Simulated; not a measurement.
# Calculated records

```xyz
4
Lattice="3.235 0.000 0.000 -1.617 2.802 0.000 0.000 0.000 5.212" Properties=species:S:1:pos:R:3 pbc="T T T" subject="ZnO (P6_3mc): relaxation for a chemical potential" method="plane-wave PAW DFT, r2SCAN; relaxation of a reference phase for chemical potentials; PAW set soft_1" program="unnamed code" settings="cutoff 500 eV, 9×9×5 k-mesh, smearing width 0.01 eV, PAW set soft 1" cost="1 run, 6.7 s in all on 4 threads of Arm Neoverse V2, shared host (the runs of this entry)" formation_energy_from_zn_hcp_and_o_o2_molecule="-1.633 eV/atom" volume_per_atom_start_and_end="11.85 and 11.81 Å³" cell_vectors_at_the_end_lengths="3.235, 3.235, 5.212 Å"
Zn    1.617    0.934    2.608
Zn    0.000    1.868    0.002
O     1.617    0.934    4.586
O     0.000    1.868    1.980
```

[Logs are printed without paths, hosts, clocks, repeated set-up lines and the standing remarks that a program may print on its own settings, such as how far it seeks lower states.]

[Hosts, paths, dates, database ids (printed as entryN), source tags and the programs' standing remarks are cut or masked in the printed files.]
